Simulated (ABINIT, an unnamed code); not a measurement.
## PbO (P4/nmm): G0W0 on several meshes in ABINIT

Wanted: mesh dependence and cost of G0W0 for PbO (P4/nmm).

Method: PBE and many-body steps on it, plane waves, in ABINIT 10.8.3.

The database entry behind the starting cell differs from later determinations by our own check (c about 1 % long), so it need not match the best structure at ambient conditions.

## Step 1: Set-up

The structure is tetragonal, space group P4/nmm (No. 129). The conventional cell has a = 3.960 Å, b = 3.960 Å, c = 5.070 Å, α = 90.00°, β = 90.00°, γ = 90.00°. Nearest to Pb lie 4 O at 2.32 Å. O has 4 Pb at 2.32 Å nearest. Farther neighbours and most contacts between anions are not listed.

 The runs that relaxed it are not among those shown. Spin-orbit coupling is left out unless a step names it.

## Step 2: Empty states on the mesh, 4×4×4 mesh, 431 bands

This step: ABINIT 10.8.3; DFT, PBE, plane waves, norm-conserving pseudopotentials.

The sums over transitions need many empty states on a uniform mesh; this step solves for them.

Contents of run.abi:

```
acell 3*1.0 Angstrom
rprim 
  3.960000000000 0.000000000000 0.000000000000
  0.000000000000 3.960000000000 0.000000000000
  0.000000000000 0.000000000000 5.070000000000
ntypat 2
znucl 82 8
natom 4
typat 1 1 2 2
xred 
  0.000000000000 0.500000000000 0.238990104020
  0.500000000000 0.000000000000 0.761009895980
  0.000000000000 0.000000000000 0.000000000000
  0.500000000000 0.500000000000 0.000000000000
pp_dirpath "pseudos"
pseudos "Pb.upf, O.upf"
ecut 42
ngkpt 4 4 4
nshiftk 1
shiftk 0 0 0
kptopt 1
chksymbreak 0
iscf -2
irdden 1
istwfk *1
nband 431
nbdbuf 38
tolwfr 1e-09
nstep 60
prtvol 0
indata_prefix "in"
outdata_prefix "out"
tmpdata_prefix "tmp"
```

Run with:

```
$ OMP_NUM_THREADS=1 mpirun -n 16 abinit run.abi > log
```

Numbers of over 12 decimals in the logs are rounded to 6 here.

Log:

```text
.Version 10.8.3 of ABINIT. v10.8.2 released Aug 2026.

 Symmetries : space group P4/n m m (#129); Bravais tP (primitive tetrag.)
[... echo of the input left out ...]
== DATASET  1 ==================================================================
-   mpi_nproc: 16, omp_nthreads: 1 (-1 if OMP is not activated)
-    --> not optimal distribution: autoparal keyword recommended in input file <--

--- !DatasetInfo
iteration_state: {dtset: 1, }
dimensions: {natom: 4, nkpt: 18, mband: 431, nsppol: 1, nspinor: 1, nspden: 1, mpw: 7032, }
cutoff_energies: {ecut:  42.0, pawecutdg:  -1.0, }
[...]
5.99740    6.01142    6.01598    6.01856    6.01856    6.02062    6.02526    6.02557
   6.02775    6.02776    6.05369    6.05526    6.05526    6.06987    6.08996    6.14776
   6.14952    6.17216    6.17605    6.18987    6.19840    6.20659    6.21215
 prteigrs : prtvol=0 or 1, do not print more k-points.

== END DATASET(S) ==============================================================
================================================================================

 -outvars: echo values of variables after computation  --------
            nband         431
             nkpt          18
          spgroup         129
 [... the other variables as echoed above ...]

 Calculation completed.
```

The job ended after 6 min (16 MPI ranks of Arm Neoverse V2, shared host; peak memory 2 GiB).

Numbers from this step:

| Property | Result |
| --- | --- |
| gap | 1.126 eV |
| k of the valence top | 0, 0, 0 |
| k of the conduction bottom | 0.5, 0.5, 0 |
| least direct gap | 2.115 eV |
| k points computed | 18 |
| lowest point of the top converged band, above the valence top | 149.0240 eV |

On this mesh the gap is 1.126 eV.

The density comes from a self-consistent run that is not shown.

## Step 3: Screening, 4×4×4 mesh, 177 bands, screening to 141.5 eV

The RPA dielectric matrix is built and inverted for each q.

This step: RPA screening on PBE, plane waves, norm-conserving pseudopotentials.

Edit run.abi of step 2 so:

```diff
@@ -22,10 +22,11 @@
 chksymbreak 0
-iscf -2
-irdden 1
 istwfk *1
-nband 431
-nbdbuf 38
-tolwfr 1e-09
-nstep 60
-prtvol 0
+occopt 1
+irdwfk 1
+optdriver 3
+nband 177
+ecuteps 5.2
+inclvkb 2
+awtr 1
+symchi 1
 indata_prefix "in"
```

Log:

```text
.Version 10.8.3 of ABINIT. v10.8.2 released Aug 2026.

 Symmetries : space group P4/n m m (#129); Bravais tP (primitive tetrag.)
[... echo of the input left out ...]
== DATASET  1 ==================================================================
-   mpi_nproc: 16, omp_nthreads: 1 (-1 if OMP is not activated)

--- !DatasetInfo
iteration_state: {dtset: 1, }
dimensions: {natom: 4, nkpt: 18, mband: 177, nsppol: 1, nspinor: 1, nspden: 1, mpw: 7032, }
cutoff_energies: {ecut:  42.0, pawecutdg:  -1.0, }
electrons: {nelect:   5.60000000E+01, charge:   0.00000000E+00, occopt:   1.00000000E+00, tsmear:   1.00000000E-02, }

 SCREENING: Calculation of the susceptibility and dielectric matrices

 Based on a program developped by R.W. Godby, V. Olevano, G. Onida, and L. Reining.
 Incorporated in ABINIT by V. Olevano, G.-M. Rignanese, and M. Torrent.
.Using double precision arithmetic ; gwpc =  8

[... cell and pseudopotentials left out ...]
--------------------------------------------------------------------------------

 ==== K-mesh for the wavefunctions ====
 Number of points in the irreducible wedge :    18
[... list of points left out ...]
 Together with 16 symmetry operations and time-reversal symmetry
 yields    64 points in the full Brillouin Zone.

 ==== Q-mesh for the screening function ====
 Number of points in the irreducible wedge :    18
[... list of points left out ...]
 Together with 16 symmetry operations and time-reversal symmetry
 yields    64 points in the full Brillouin Zone.

 setmesh: FFT mesh size selected  =    30x   30x   40
          total number of points  =        36000

 vcoul_init : cutoff-mode = AUXILIARY_FUNCTION
 q-points for optical limit:   1
     1)      0.000010    0.000020    0.000030

- screening: taking advantage of time-reversal symmetry
- Maximum band index for partially occupied states nbvw = 28
- Remaining bands to be divided among processors   nbcw = 149
- Number of bands treated by each node ~9

 Number of electrons calculated from density =   56.0000; Expected =   56.0000
 average of density, n =  0.104374
 r_s =    1.3176
 omega_plasma =   31.1639 [eV]

 calculating chi0 at frequencies [eV] :
  1    0.000000E+00    0.000000E+00
  2    0.000000E+00    3.116392E+01

--------------------------------------------------------------------------------
  q-point number  1        q = ( 0.000000, 0.000000, 0.000000) [r.l.u.]
--------------------------------------------------------------------------------
[... chi0 elements left out ...]
 For q-point:  0.000010 0.000020 0.000030
  dielectric constant =   6.2776
  dielectric constant without local fields =   7.1579

  Average fulfillment of the sum rule on Im[epsilon] for q-point    1 :     72.15  [%]
[... wings left out ...]
  q-point number  2        q = ( 0.250000, 0.000000, 0.000000) [r.l.u.]
--------------------------------------------------------------------------------
[... chi0 elements left out ...]
  Average fulfillment of the sum rule on Im[epsilon] for q-point    2 :     83.57  [%]

 [... 16 further q-points ...]
```

Run time: 2.2 min. Hardware: 16 MPI ranks; peak memory 8.8 GiB; 35 min of CPU time.

Numbers from this step:

* ε∞ with local fields, on this mesh, along the program's q direction: 6.278
* the same without local fields: 7.158
* plasma frequency: 31.16 eV
* plane waves in the screening matrix: 293

Local fields lower ε∞ by 12 %. On a Γ-centred mesh this coarse the value itself is usually too large, while a short band sum pulls it down.

## Step 4: 4×4×4

The self-energy is evaluated for the states that the input lists, and the levels follow from it, in one-shot runs by the linearised quasiparticle equation.

This step: G0W0 on PBE, plane waves, norm-conserving pseudopotentials.

Edit run.abi of step 3 so:

```diff
@@ -25,8 +25,17 @@
 irdwfk 1
-optdriver 3
+optdriver 4
 nband 177
+gwcalctyp 0
+ecutsigx 42
+symsigma 1
+nkptgw 2
+kptgw 
+  0.0000000000 0.0000000000 0.0000000000
+  0.5000000000 0.5000000000 0.0000000000
+bdgw 
+  26 30
+  27 30
 ecuteps 5.2
-inclvkb 2
-awtr 1
-symchi 1
+irdscr 1
+ppmodel 1
 indata_prefix "in"
```

Log:

```text
.Version 10.8.3 of ABINIT. v10.8.2 released Aug 2026.

 Symmetries : space group P4/n m m (#129); Bravais tP (primitive tetrag.)
[... echo of the input left out ...]
== DATASET  1 ==================================================================
-   mpi_nproc: 16, omp_nthreads: 1 (-1 if OMP is not activated)

--- !DatasetInfo
iteration_state: {dtset: 1, }
dimensions: {natom: 4, nkpt: 18, mband: 177, nsppol: 1, nspinor: 1, nspden: 1, mpw: 7032, }
cutoff_energies: {ecut:  42.0, pawecutdg:  -1.0, }
electrons: {nelect:   5.60000000E+01, charge:   0.00000000E+00, occopt:   1.00000000E+00, tsmear:   1.00000000E-02, }

 SIGMA: Calculation of the GW corrections

 Based on a program developped by R.W. Godby, V. Olevano, G. Onida, and L. Reining.
 Incorporated in ABINIT by V. Olevano, G.-M. Rignanese, and M. Torrent.
.Using double precision arithmetic ; gwpc =  8

[... cell and pseudopotentials left out ...]
--------------------------------------------------------------------------------

 ==== K-mesh for the wavefunctions ====
 Number of points in the irreducible wedge :    18
[... list of points left out ...]
 Together with 16 symmetry operations and time-reversal symmetry
 yields    64 points in the full Brillouin Zone.

 ==== Q-mesh for screening function ====
 Number of points in the irreducible wedge :    18
[... list of points left out ...]
 Together with 16 symmetry operations and time-reversal symmetry
 yields    64 points in the full Brillouin Zone.

 vcoul_init : cutoff-mode = AUXILIARY_FUNCTION
 q-points for optical limit:   1
     1)      0.000010    0.000020    0.000030
 setmesh: FFT mesh size selected  =    48x   48x   60
          total number of points  =       138240

 Number of electrons calculated from density =   56.0000; Expected =   56.0000
 average of density, n =  0.104374
 r_s =    1.3176
 omega_plasma =   31.1639 [eV]

 === KS Band Gaps ===
  >>>> For spin  1
   Minimum direct gap =   2.1149 [eV], located at k-point      :   0.5000  0.5000  0.0000
   Fundamental gap    =   1.1262 [eV], Top of valence bands at :   0.0000  0.0000  0.0000
                                       Bottom of conduction at :   0.5000  0.5000  0.0000
 SIGMA fundamental parameters:
 PLASMON POLE MODEL  1
 number of plane-waves for SigmaX                 6975
 number of plane-waves for SigmaC and W            293
 number of plane-waves for wavefunctions          6975
 number of bands                                   177
 number of independent spin polarizations            1
 number of spinorial components                      1
 number of k-points in IBZ                          18
 number of q-points in IBZ                          18
 number of symmetry operations                      16
 number of k-points in BZ                           64
 number of q-points in BZ                           64
 number of frequencies for dSigma/dE                 9
 frequency step for dSigma/dE [eV]                0.25
 number of omega for Sigma on real axis              0
 max omega for Sigma on real axis  [eV]           0.00
 zcut for avoiding poles [eV]                     0.10

 EPSILON^-1 parameters (SCR file):
 dimension of the eps^-1 matrix on file            293
 dimension of the eps^-1 matrix used               293
 number of plane-waves for wavefunctions          6975
 number of bands                                   177
 number of q-points in IBZ                          18
 number of frequencies                               2
 number of real frequencies                          1
 number of imag frequencies                          1

 matrix elements of self-energy operator (all in [eV])

 Perturbative Calculation

--- !SelfEnergy_ee
iteration_state: {dtset: 1, }
kpoint     : [   0.000,    0.000,    0.000, ]
spin       : 1
KS_gap     :    2.411
QP_gap     :    2.860
Delta_QP_KS:    0.449
data: !SigmaeeData |
     Band     E0 <VxcDFT>   SigX SigC(E0)      Z dSigC/dE  Sig(E)    E-E0       E
       26   5.510 -19.674 -24.613   4.855   0.761  -0.313 -19.738  -0.064   5.446
       27   5.510 -19.674 -24.613   4.855   0.761  -0.313 -19.738  -0.064   5.446
       28   7.102 -18.066 -20.585   2.443   0.792  -0.263 -18.126  -0.060   7.042
       29   9.513 -12.427  -8.529  -3.432   0.834  -0.200 -12.039   0.388   9.902
       30  12.630 -11.343  -6.812  -4.030   0.832  -0.202 -10.926   0.416  13.046

--- !SelfEnergy_ee
iteration_state: {dtset: 1, }
kpoint     : [   0.500,    0.500,    0.000, ]
spin       : 1
KS_gap     :    2.115
QP_gap     :    2.122
Delta_QP_KS:    0.007
data: !SigmaeeData |
     Band     E0 <VxcDFT>   SigX SigC(E0)      Z dSigC/dE  Sig(E)    E-E0       E
       27   6.114 -20.440 -25.210   4.849   0.761  -0.314 -20.380   0.060   6.174
       28   6.114 -20.440 -25.210   4.849   0.761  -0.314 -20.380   0.060   6.174
       29   8.228 -10.090  -6.810  -3.199   0.838  -0.193 -10.022   0.067   8.296
       30   8.228 -10.090  -6.810  -3.199   0.838  -0.193 -10.022   0.067   8.296

== END DATASET(S) ==============================================================
================================================================================

 -outvars: echo values of variables after computation  --------
           etotal      0.0000000000E+00
            nband         177
             nkpt          18
          spgroup         129
 [... the other variables as echoed above ...]

 Calculation completed.
```

Elapsed: 10 s, on 16 MPI ranks; peak memory 5.3 GiB; 2.7 min of CPU time.

This step gave:

* G0W0 gap on the points computed: 1.254 eV
* starting gap on the mesh: 1.126 eV
* k of the valence top: 0, 0, 0
* k of the conduction bottom: 0.5, 0.5, 0
* Z at the valence top: 0.792
* Z at the conduction bottom: 0.838
* least direct G0W0 gap on the computed points: 2.122 eV

The gap on the mesh goes from 1.13 eV to 1.25 eV, a correction of +0.13 eV.

## Step 5: Empty states on the mesh, 2×2×2 mesh, 193 bands

This step: DFT, PBE, plane waves, norm-conserving pseudopotentials.

Edit run.abi of step 4 so:

```diff
@@ -17,3 +17,3 @@
 ecut 42
-ngkpt 4 4 4
+ngkpt 2 2 2
 nshiftk 1
@@ -22,20 +22,10 @@
 chksymbreak 0
+iscf -2
+irdden 1
 istwfk *1
-occopt 1
-irdwfk 1
-optdriver 4
-nband 177
-gwcalctyp 0
-ecutsigx 42
-symsigma 1
-nkptgw 2
-kptgw 
-  0.0000000000 0.0000000000 0.0000000000
-  0.5000000000 0.5000000000 0.0000000000
-bdgw 
-  26 30
-  27 30
-ecuteps 5.2
-irdscr 1
-ppmodel 1
+nband 193
+nbdbuf 16
+tolwfr 1e-09
+nstep 60
+prtvol 0
 indata_prefix "in"
```

Run with:

```
$ OMP_NUM_THREADS=2 mpirun -n 6 abinit run.abi > log
```

Log:

```text
.Version 10.8.3 of ABINIT. v10.8.2 released Aug 2026.

 Symmetries : space group P4/n m m (#129); Bravais tP (primitive tetrag.)
[... echo of the input left out ...]
== DATASET  1 ==================================================================
-   mpi_nproc: 6, omp_nthreads: 2 (-1 if OMP is not activated)

--- !DatasetInfo
iteration_state: {dtset: 1, }
dimensions: {natom: 4, nkpt: 6, mband: 193, nsppol: 1, nspinor: 1, nspden: 1, mpw: 7032, }
cutoff_energies: {ecut:  42.0, pawecutdg:  -1.0, }
[...]
3.27869    3.29415    3.29415    3.30909    3.31325    3.31325    3.34955    3.34955
   3.38984    3.39520    3.39521    3.41069    3.43926    3.44163    3.44816    3.47495
   3.47870
 prteigrs : prtvol=0 or 1, do not print more k-points.

== END DATASET(S) ==============================================================
================================================================================

 -outvars: echo values of variables after computation  --------
            nband         193
             nkpt           6
          spgroup         129
 [... the other variables as echoed above ...]

 Calculation completed.
```

Wall time 35 s (6 MPI ranks); peak memory 0.64 GiB.

This step gave:

| Quantity | Value |
| --- | --- |
| gap | 1.126 eV |
| k of the valence top | 0, 0, 0 |
| k of the conduction bottom | 0.5, 0.5, 0 |
| least direct gap | 2.115 eV |
| k points computed | 6 |
| lowest point of the top converged band, above the valence top | 78.5299 eV |

On this mesh the gap is 1.126 eV.

## Step 6: Screening, 2×2×2 mesh, 177 bands, screening to 141.5 eV

This step: RPA screening on PBE, plane waves, norm-conserving pseudopotentials.

Edit run.abi of step 5 so:

```diff
@@ -22,10 +22,11 @@
 chksymbreak 0
-iscf -2
-irdden 1
 istwfk *1
-nband 193
-nbdbuf 16
-tolwfr 1e-09
-nstep 60
-prtvol 0
+occopt 1
+irdwfk 1
+optdriver 3
+nband 177
+ecuteps 5.2
+inclvkb 2
+awtr 1
+symchi 1
 indata_prefix "in"
```

Run with:

```
$ OMP_NUM_THREADS=1 mpirun -n 16 abinit run.abi > log
```

Log:

```text
.Version 10.8.3 of ABINIT. v10.8.2 released Aug 2026.

 Symmetries : space group P4/n m m (#129); Bravais tP (primitive tetrag.)
[... echo of the input left out ...]
== DATASET  1 ==================================================================
-   mpi_nproc: 16, omp_nthreads: 1 (-1 if OMP is not activated)

--- !DatasetInfo
iteration_state: {dtset: 1, }
dimensions: {natom: 4, nkpt: 6, mband: 177, nsppol: 1, nspinor: 1, nspden: 1, mpw: 7032, }
cutoff_energies: {ecut:  42.0, pawecutdg:  -1.0, }
electrons: {nelect:   5.60000000E+01, charge:   0.00000000E+00, occopt:   1.00000000E+00, tsmear:   1.00000000E-02, }

 SCREENING: Calculation of the susceptibility and dielectric matrices

 Based on a program developped by R.W. Godby, V. Olevano, G. Onida, and L. Reining.
 Incorporated in ABINIT by V. Olevano, G.-M. Rignanese, and M. Torrent.
.Using double precision arithmetic ; gwpc =  8

[... cell and pseudopotentials left out ...]
--------------------------------------------------------------------------------

 ==== K-mesh for the wavefunctions ====
 Number of points in the irreducible wedge :     6
[... list of points left out ...]
 Together with 16 symmetry operations and time-reversal symmetry
 yields     8 points in the full Brillouin Zone.

 ==== Q-mesh for the screening function ====
 Number of points in the irreducible wedge :     6
[... list of points left out ...]
 Together with 16 symmetry operations and time-reversal symmetry
 yields     8 points in the full Brillouin Zone.

 setmesh: FFT mesh size selected  =    30x   30x   40
          total number of points  =        36000

 vcoul_init : cutoff-mode = AUXILIARY_FUNCTION
 q-points for optical limit:   1
     1)      0.000010    0.000020    0.000030

- screening: taking advantage of time-reversal symmetry
- Maximum band index for partially occupied states nbvw = 28
- Remaining bands to be divided among processors   nbcw = 149
- Number of bands treated by each node ~9

 Number of electrons calculated from density =   56.0000; Expected =   56.0000
 average of density, n =  0.104374
 r_s =    1.3176
 omega_plasma =   31.1639 [eV]

 calculating chi0 at frequencies [eV] :
  1    0.000000E+00    0.000000E+00
  2    0.000000E+00    3.116392E+01

--------------------------------------------------------------------------------
  q-point number  1        q = ( 0.000000, 0.000000, 0.000000) [r.l.u.]
--------------------------------------------------------------------------------
[... chi0 elements left out ...]
 For q-point:  0.000010 0.000020 0.000030
  dielectric constant =   7.2893
  dielectric constant without local fields =   8.2363

  Average fulfillment of the sum rule on Im[epsilon] for q-point    1 :     72.14  [%]
[... wings left out ...]
  q-point number  2        q = ( 0.500000, 0.000000, 0.000000) [r.l.u.]
--------------------------------------------------------------------------------
[... chi0 elements left out ...]
  Average fulfillment of the sum rule on Im[epsilon] for q-point    2 :     78.43  [%]

 [... 4 further q-points ...]
```

Run time: 15 s. Hardware: 16 MPI ranks; peak memory 4.3 GiB; 4.1 min of CPU time.

Numbers from this step:

```
ε∞ with local fields, on this mesh, along the program's q direction : 7.289
the same without local fields                                       : 8.236
plasma frequency                                                    : 31.16 eV
plane waves in the screening matrix                                 : 293
```

[end of part 1 of 2]

[Paths, hosts, dates, memory and timing lines, banners, echoed tables and standing remarks are left out of the program output.]

[Logs are printed without paths, hosts, clocks, repeated set-up lines and the standing remarks that a program may print on its own settings, such as how far it seeks lower states.]

[Runs of the session that timed out or met a known fault of the program may be left out.]

[Hosts, paths, dates, database ids (printed as entryN), source tags and the programs' standing remarks are cut or masked in the printed files.]

[G0W0 gaps are taken among the corrected bands and points alone; a level outside them can change the order at an edge.]

[Where the unnamed code stands beside ABINIT at settings called matched, ABINIT's density can come from a denser mesh and the files from another edition; pairs whose starting gaps differed by over 0.03 eV were left out, so agreement reads better than it is.]
